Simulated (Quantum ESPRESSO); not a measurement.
# BAs (F-43m): zone-centre phonons, part 2 of 2

Which modes does BAs (F-43m) have at the zone centre?

Quantum ESPRESSO 7.5; DFT LDA, scalar-relativistic, plane waves, GBRV ultrasoft pseudopotentials.

So far. Step 2 (A first look): A gap of 1.2 eV opens on this mesh, so the crystal is taken as an insulator; the start stands at -2.5 GPa. Step 4 (Ground state): The cell stands at -0.0060 GPa, close enough for phonons. The relaxed cell has a = 4.748 Å (conventional setting).

### Step 5. Zone-centre response

At q = 0 one unit cell holds all displacements; symmetry groups them into irreducible representations that are solved one by one. The response to a field gives ε∞ and the Born charges, which polar modes need.

File ph.in:

```
phonons
&INPUTPH
  prefix = 'x'
  outdir = './tmp'
  fildyn = 'g.dyn'
  tr2_ph = 1.0d-18
  epsil  = .true.
/
0.000000000000 0.000000000000 0.000000000000
```

Run with:

```sh
OMP_NUM_THREADS=1 mpirun -n 4 ph.x -nk 4 -in ph.in > ph.out
```

Log:

```text
[banners, grids, parts of the stress and lines that vanish by symmetry left out]
[banner, memory and clock lines left out]
Program PHONON v.7.5

     ./tmp/x.save/

     IMPORTANT: XC functional enforced from input :
     Exchange-correlation= PZ
                           (   1   1   0   0   0   0   0)
     Any further DFT definition will be discarded
     Please, verify this is what you really want

     G-vector sticks info

     Reading collected, re-writing distributed wavefunctions in ./tmp/

     Number and degeneracy of irreps per q-point
       N         xq(1)         xq(2)         xq(3)   N irreps
       1   0.000000000   0.000000000   0.000000000       2
        3   3

     Calculation of q =    0.0000000   0.0000000   0.0000000

     phonons

     bravais-lattice index     =            0
     lattice parameter (alat)  =       6.3446  a.u.
     unit-cell volume          =     180.5909 (a.u.)^3
     number of atoms/cell      =            2
     number of atomic types    =            2
     kinetic-energy cut-off    =      40.0000  Ry
     charge density cut-off    =     240.0000  Ry
     convergence threshold     =      1.0E-18
     beta                      =       0.7000
     number of iterations used =            4
     Exchange-correlation= PZ
                           (   1   1   0   0   0   0   0)

     celldm(1)=    6.34459  celldm(2)=    0.00000  celldm(3)=    0.00000
     celldm(4)=    0.00000  celldm(5)=    0.00000  celldm(6)=    0.00000

     crystal axes: (cart. coord. in units of alat)
               a(1) = (  0.0000  0.7071  0.7071 )
               a(2) = (  0.7071  0.0000  0.7071 )
               a(3) = (  0.7071  0.7071  0.0000 )

     reciprocal axes: (cart. coord. in units 2 pi/alat)
               b(1) = ( -0.7071  0.7071  0.7071 )
               b(2) = (  0.7071 -0.7071  0.7071 )
               b(3) = (  0.7071  0.7071 -0.7071 )

     Atoms inside the unit cell:

     Cartesian axes

     site n.  atom      mass           positions (alat units)
        1  B      10.8100   tau(    1) = (    0.00000    0.00000    0.00000  )
        2  As     74.9216   tau(    2) = (    0.35355    0.35355    0.35355  )

     Computing dynamical matrix for
                    q = (   0.0000000   0.0000000   0.0000000 )

     25 Sym.Ops. (with q -> -q+G )

     G cutoff =  244.7140  (  11311 G-vectors)     FFT grid: ( 32, 32, 32)
     G cutoff =  163.1426  (   6183 G-vectors)  smooth grid: ( 25, 25, 25)
     number of k points=    29
                       cart. coord. in units 2pi/alat
        k(    1) = (   0.0000000   0.0000000   0.0000000), wk =   0.0039062
        k(    2) = (   0.0883883   0.0883883  -0.0883883), wk =   0.0312500
        k(    3) = (   0.1767767   0.1767767  -0.1767767), wk =   0.0312500
        [... further k-points left out ...]

     PseudoPot. # 1 for B  read from file:
     ./pseudo/B.upf
     Pseudo is Ultrasoft + core correction, Zval =  3.0
     Using radial grid of  781 points,  4 beta functions with:
                l(1) =   0
                l(2) =   0
                l(3) =   1
                l(4) =   1
     Q(r) pseudized with  8 coefficients,  rinner =    1.100   1.100   1.100

     PseudoPot. # 2 for As read from file:
     ./pseudo/As.upf
     Pseudo is Ultrasoft + core correction, Zval =  5.0
     Using radial grid of  875 points,  6 beta functions with:
                l(1) =   0
                l(2) =   0
                l(3) =   1
                l(4) =   1
                l(5) =   2
                l(6) =   2
     Q(r) pseudized with  8 coefficients,  rinner =    1.300   1.300   1.300
                                                       1.300   1.300

     Mode symmetry, T_d (-43m)  point group:

     Electric field:
     Dielectric constant
     Born effective charges as d Force / d E

     Atomic displacements:
     There are    2 irreducible representations

     Representation     1      3 modes -  To be done

     Representation     2      3 modes -  To be done

     Alpha used in Ewald sum =   2.5000

     Electric Fields Calculation

      iter #   1   av.it.:   6.8
      thresh= 1.000E-02 alpha_mix =  0.700 |ddv_scf|^2 =  1.532E-07

      iter #   2   av.it.:  13.2
      thresh= 3.914E-05 alpha_mix =  0.700 |ddv_scf|^2 =  2.076E-09

      iter #   3   av.it.:  13.3
      thresh= 4.556E-06 alpha_mix =  0.700 |ddv_scf|^2 =  9.267E-11

      iter #   4   av.it.:  13.7
      thresh= 9.627E-07 alpha_mix =  0.700 |ddv_scf|^2 =  3.191E-13

      iter #   5   av.it.:  12.7
      thresh= 5.649E-08 alpha_mix =  0.700 |ddv_scf|^2 =  1.336E-14

      iter #   6   av.it.:  12.9
      thresh= 1.156E-08 alpha_mix =  0.700 |ddv_scf|^2 =  2.477E-17

      iter #   7   av.it.:  13.3
      thresh= 4.977E-10 alpha_mix =  0.700 |ddv_scf|^2 =  3.203E-19

     End of electric fields calculation

          Dielectric constant in cartesian axis

          (      10.086214109      -0.000000000      -0.000000000 )
          (      -0.000000000      10.086214109       0.000000000 )
          (       0.000000000      -0.000000000      10.086214109 )

          Effective charges (d Force / dE) in cartesian axis without acoustic sum rule applied (asr)

           atom    1  B     Mean Z*:       -0.56853
      Ex  (       -0.56853       -0.00000       -0.00000 )
      Ey  (        0.00000       -0.56853        0.00000 )
      Ez  (       -0.00000        0.00000       -0.56853 )
           atom    2  As    Mean Z*:        0.48262
      Ex  (        0.48262        0.00000        0.00000 )
      Ey  (        0.00000        0.48262       -0.00000 )
      Ez  (        0.00000       -0.00000        0.48262 )

          Effective charges Sum: Mean:       -0.08591
             -0.08591        0.00000        0.00000
              0.00000       -0.08591        0.00000
              0.00000       -0.00000       -0.08591

          Effective charges (d Force / dE) in cartesian axis with asr applied:
           atom    1  B     Mean Z*:       -0.52558
      E*x (       -0.52558       -0.00000       -0.00000 )
      E*y (       -0.00000       -0.52558        0.00000 )
      E*z (       -0.00000        0.00000       -0.52558 )
           atom    2  As    Mean Z*:        0.52558
      E*x (        0.52558        0.00000        0.00000 )
      E*y (        0.00000        0.52558       -0.00000 )
      E*z (        0.00000       -0.00000        0.52558 )

     Representation #   1 modes #   1   2   3

     Self-consistent Calculation

      iter #   1   av.it.:   6.9
      thresh= 1.000E-02 alpha_mix =  0.700 |ddv_scf|^2 =  9.892E-08

      iter #   2   av.it.:  13.2
      thresh= 3.145E-05 alpha_mix =  0.700 |ddv_scf|^2 =  6.764E-09

      iter #   3   av.it.:  13.3
      thresh= 8.224E-06 alpha_mix =  0.700 |ddv_scf|^2 =  1.437E-11

      iter #   4   av.it.:  13.3
      thresh= 3.791E-07 alpha_mix =  0.700 |ddv_scf|^2 =  5.623E-13

      iter #   5   av.it.:  13.8
      thresh= 7.498E-08 alpha_mix =  0.700 |ddv_scf|^2 =  1.522E-15

      iter #   6   av.it.:  13.7
      thresh= 3.902E-09 alpha_mix =  0.700 |ddv_scf|^2 =  1.164E-17

      iter #   7   av.it.:  13.0
      thresh= 3.411E-10 alpha_mix =  0.700 |ddv_scf|^2 =  6.515E-19

     End of self-consistent calculation

     Convergence has been achieved

     Representation #   2 modes #   4   5   6

     Self-consistent Calculation

      iter #   1   av.it.:   5.9
      thresh= 1.000E-02 alpha_mix =  0.700 |ddv_scf|^2 =  5.516E-08

      iter #   2   av.it.:  13.2
      thresh= 2.349E-05 alpha_mix =  0.700 |ddv_scf|^2 =  9.240E-10

      iter #   3   av.it.:  12.9
      thresh= 3.040E-06 alpha_mix =  0.700 |ddv_scf|^2 =  7.013E-11

      iter #   4   av.it.:  12.6
      thresh= 8.374E-07 alpha_mix =  0.700 |ddv_scf|^2 =  1.556E-13

      iter #   5   av.it.:  13.3
      thresh= 3.944E-08 alpha_mix =  0.700 |ddv_scf|^2 =  3.174E-15

      iter #   6   av.it.:  13.9
      thresh= 5.634E-09 alpha_mix =  0.700 |ddv_scf|^2 =  1.686E-17

      iter #   7   av.it.:  13.1
      thresh= 4.106E-10 alpha_mix =  0.700 |ddv_scf|^2 =  9.167E-19

     End of self-consistent calculation

     Convergence has been achieved

     Number of q in the star =    1
     List of q in the star:
          1   0.000000000   0.000000000   0.000000000

          Dielectric constant in cartesian axis

          (      10.086214109      -0.000000000      -0.000000000 )
          (      -0.000000000      10.086214109       0.000000000 )
          (       0.000000000      -0.000000000      10.086214109 )

          Effective charges (d Force / dE) in cartesian axis without acoustic sum rule applied (asr)

           atom    1  B     Mean Z*:       -0.56853
      Ex  (       -0.56853       -0.00000       -0.00000 )
      Ey  (        0.00000       -0.56853        0.00000 )
      Ez  (       -0.00000        0.00000       -0.56853 )
           atom    2  As    Mean Z*:        0.48262
      Ex  (        0.48262        0.00000        0.00000 )
      Ey  (        0.00000        0.48262       -0.00000 )
      Ez  (        0.00000       -0.00000        0.48262 )

          Effective charges Sum: Mean:       -0.08591
             -0.08591        0.00000        0.00000
              0.00000       -0.08591        0.00000
              0.00000       -0.00000       -0.08591

          Effective charges (d Force / dE) in cartesian axis with asr applied:
           atom    1  B     Mean Z*:       -0.52558
      E*x (       -0.52558       -0.00000       -0.00000 )
      E*y (       -0.00000       -0.52558        0.00000 )
      E*z (       -0.00000        0.00000       -0.52558 )
           atom    2  As    Mean Z*:        0.52558
      E*x (        0.52558        0.00000        0.00000 )
      E*y (        0.00000        0.52558       -0.00000 )
      E*z (        0.00000       -0.00000        0.52558 )

     Diagonalizing the dynamical matrix

     q = (    0.000000000   0.000000000   0.000000000 )

 **************************************************************************
     freq (    1) =      -0.248873 [THz] =      -8.301518 [cm-1]
     freq (    2) =      -0.248873 [THz] =      -8.301518 [cm-1]
     freq (    3) =      -0.248873 [THz] =      -8.301518 [cm-1]
     freq (    4) =      21.048134 [THz] =     702.090185 [cm-1]
     freq (    5) =      21.048134 [THz] =     702.090185 [cm-1]
     freq (    6) =      21.048134 [THz] =     702.090185 [cm-1]
 **************************************************************************

     Mode symmetry, T_d (-43m)  point group:

     freq (   1-   3) =         -8.3  [cm-1]   --> T_2  G_15 P_4   I+R
     freq (   4-   6) =        702.1  [cm-1]   --> T_2  G_15 P_4   I+R
```

Wall time 12 s (4 MPI ranks of Arm Neoverse V2, shared host).

This step gave:

- miss of the charge sum rule: 0.08591 e
- largest acoustic frequency at the zone centre before the sum rule: -8.3 cm⁻¹
- highest optical zone-centre mode (no LO-TO term): 702.1 cm⁻¹
- lowest optical zone-centre mode: 702.1 cm⁻¹
- mean high-frequency dielectric constant: 10.09
- largest Born charge in size (third of the trace): 0.5685 e

Born charge (rows field, columns displacement), before the sum rule (e), principal values of the symmetric part by kind of site:

| atom | atoms with these values | low | middle | high | mean |
| --- | --- | --- | --- | --- | --- |
| B1 | 1 | -0.5685 | -0.5685 | -0.5685 | -0.5685 |
| As2 | 1 | 0.4826 | 0.4826 | 0.4826 | 0.4826 |

In full for As2:

```
0.4826 0.0000 0.0000
0.0000 0.4826 0.0000
0.0000 0.0000 0.4826
```

High-frequency dielectric tensor:

```
10.09  0.00  0.00
 0.00 10.09  0.00
 0.00  0.00 10.09
```

The acoustic modes at Γ come out as far as 8.3 cm⁻¹ from zero, where they should vanish, a small numerical error; the Born charges miss their sum rule by 0.086 e, too much: mesh or cutoff is short for the field response.

### Step 6. Zone-centre analysis

A rigid shift of the crystal must cost nothing, but grids and finite bases break this; the acoustic sum rule is imposed before the matrix is diagonalised again. With Born charges the intensities follow, and the static dielectric tensor.

File dynmat.in:

```
&INPUT
  fildyn = 'g.dyn'
  asr    = 'simple'
  fileig = 'dynmat.eig'
  lperm  = .true.
/
```

Run with:

```sh
dynmat.x -in dynmat.in > dynmat.out
```

Log:

```text
[banner, memory and clock lines left out]
Program DYNMAT v.7.5

     Reading Dynamical Matrix from file g.dyn
     ...Force constants read
     ...epsilon and Z* read
     A direction for q was not specified:TO-LO splitting will be absent

     Polarizability (A^3 units)
     multiply by 0.248217 for Clausius-Mossotti correction
        19.349617   -0.000000    0.000000
        -0.000000   19.349617   -0.000000
        -0.000000    0.000000   19.349617

     IR activities are in (D/A)^2/amu units

# mode   [cm-1]    [THz]      IR
    1     -0.00   -0.0000    0.0000
    2     -0.00   -0.0000    0.0000
    3      0.00    0.0000    0.0000
    4    702.17   21.0506    0.6746
    5    702.17   21.0506    0.6746
    6    702.17   21.0506    0.6746

Electronic dielectric permittivity tensor (relative, adimensional)
        10.086214   -0.000000    0.000000
        -0.000000   10.086214   -0.000000
        -0.000000    0.000000   10.086214

 ... with zone-center polar mode contributions
        10.195262    0.000000   -0.000000
         0.000000   10.195262    0.000000
        -0.000000    0.000000   10.195262
```

Run time: 0.47 s. Hardware: 1 thread.

This step gave:

```
highest optical zone-centre mode (no LO-TO term) : 702.2 cm⁻¹
lowest optical zone-centre mode                  : 702.2 cm⁻¹
mean static dielectric constant                  : 10.20
```

Unit eigenvectors of the mass-weighted matrix after the sum rule; no LO-TO term. The modes at Γ (shares of kinetic energy by element, %):

| mode | frequency (cm⁻¹) | symmetry | B % | As % |
| --- | --- | --- | --- | --- |
| 1 | 0.0 | acoustic | 13 | 87 |
| 2 | 0.0 | acoustic | 13 | 87 |
| 3 | 0.0 | acoustic | 13 | 87 |
| 4 | 702.2 | T2 | 87 | 13 |
| 5 | 702.2 | T2 | 87 | 13 |
| 6 | 702.2 | T2 | 87 | 13 |

Displacements in mode 5 (702.2 cm⁻¹), the largest set to 1:
```
B1   0.00  1.00  0.53
As2  0.00 -0.14 -0.08
```

Degenerate modes summed, no LO-TO term. Lines of the infrared spectrum (strongest = 100):

| position (cm⁻¹) | lines merged | label | IR intensity, relative |
| --- | --- | --- | --- |
| 702 | 3 | T2 | 100 |

Static dielectric tensor (ions relaxed, fixed cell):

```
10.20  0.00  0.00
 0.00 10.20  0.00
 0.00  0.00 10.20
```

The rule moves no optical mode by more than 0.1 cm⁻¹.

### Step 7. The LO-TO splitting (1 0 0)

A longitudinal polar mode sets up a macroscopic field that stiffens it; the term hangs on the direction from which q goes to zero.

File dynmat.in:

```
&INPUT
  fildyn = 'g.dyn'
  asr    = 'simple'
  fileig = 'dynmat.eig'
  q(1)   = 1.0
  q(2)   = 0.0
  q(3)   = 0.0
/
```

Run with:

```sh
dynmat.x -in dynmat.in > dynmat.out
```

Log:

```text
[banner, memory and clock lines left out]
Program DYNMAT v.7.5

     Reading Dynamical Matrix from file g.dyn
     ...Force constants read
     ...epsilon and Z* read

     Polarizability (A^3 units)
     multiply by 0.248217 for Clausius-Mossotti correction
        19.349617   -0.000000    0.000000
        -0.000000   19.349617   -0.000000
        -0.000000    0.000000   19.349617

     IR activities are in (D/A)^2/amu units

# mode   [cm-1]    [THz]      IR
    1     -0.00   -0.0000    0.0000
    2      0.00    0.0000    0.0000
    3      0.00    0.0000    0.0000
    4    702.17   21.0506    0.6746
    5    702.17   21.0506    0.6746
    6    705.96   21.1641    0.6746
```

It took 0.47 s on 1 thread.

Numbers from this step:

```yaml
highest_mode_moved_by_the_lo_to_term: 706.0 cm⁻¹
```

Zone-centre frequencies as printed; negative means imaginary. Modes:

| mode | frequency (cm⁻¹) |
| --- | --- |
| 1 | 0 |
| 2 | 0 |
| 3 | 0 |
| 4 | 702.2 |
| 5 | 702.2 |
| 6 | 706 |

The field moves one mode, from 702 to 706 cm⁻¹; the others stay.

### Step 8. What came out

| Property | Result |
| --- | --- |
| space group after relaxation | F-43m |
| volume per atom | 13.4 Å³ |
| gap on the k-mesh | 1.12 eV |
| highest optical zone-centre mode (no LO-TO term) | 702.2 cm⁻¹ |
| highest mode moved by the LO-TO term (probably not converged in the k mesh) | 706.0 cm⁻¹ |
| mean high-frequency dielectric constant (probably not converged in the k mesh) | 10.1 |
| largest Born charge in size (third of the trace) (probably not converged in the k mesh) | 0.569 e |
| mean static dielectric constant (probably not converged in the k mesh) | 10.2 |
| imaginary optical modes at the zone centre (no q mesh in this session) | none |

What this shows: At the LDA level the optical modes of BAs (F-43m) at the zone centre (no LO-TO term) lie at 702 cm⁻¹. Along the directions run, the highest mode that the macroscopic field moves lies at 706 cm⁻¹. Lattice motion raises the mean dielectric constant from 10.09 to 10.20. The Born charges miss their sum rule by 0.086 e, a sign that the k mesh or the cutoff is short for the field response. ε∞, the Born charges and what follows from them are probably not converged in the k mesh. The Lyddane-Sachs-Teller relation holds: (ωLO/ωTO)² is 1.01 and ε₀/ε∞ is 1.01. Left out of this account: LDA with PseudoDojo NC, since its relaxed cell still carried stress; PBE with GBRV ultrasoft, since it is gradient-corrected and no frozen-mode check or second program bears its response out. What is said of the levels holds for those shown. These are harmonic frequencies at zero temperature: anharmonic shifts and linewidths and thermal expansion are left out.

[Host names and launcher messages were left out of these logs when they were recorded.]

[Logs are printed without paths, hosts, clocks, repeated set-up lines and the standing remarks that a program may print on its own settings, such as how far it seeks lower states.]

[Hosts, paths, dates, database ids (printed as entryN), source tags and the programs' standing remarks are cut or masked in the printed files.]
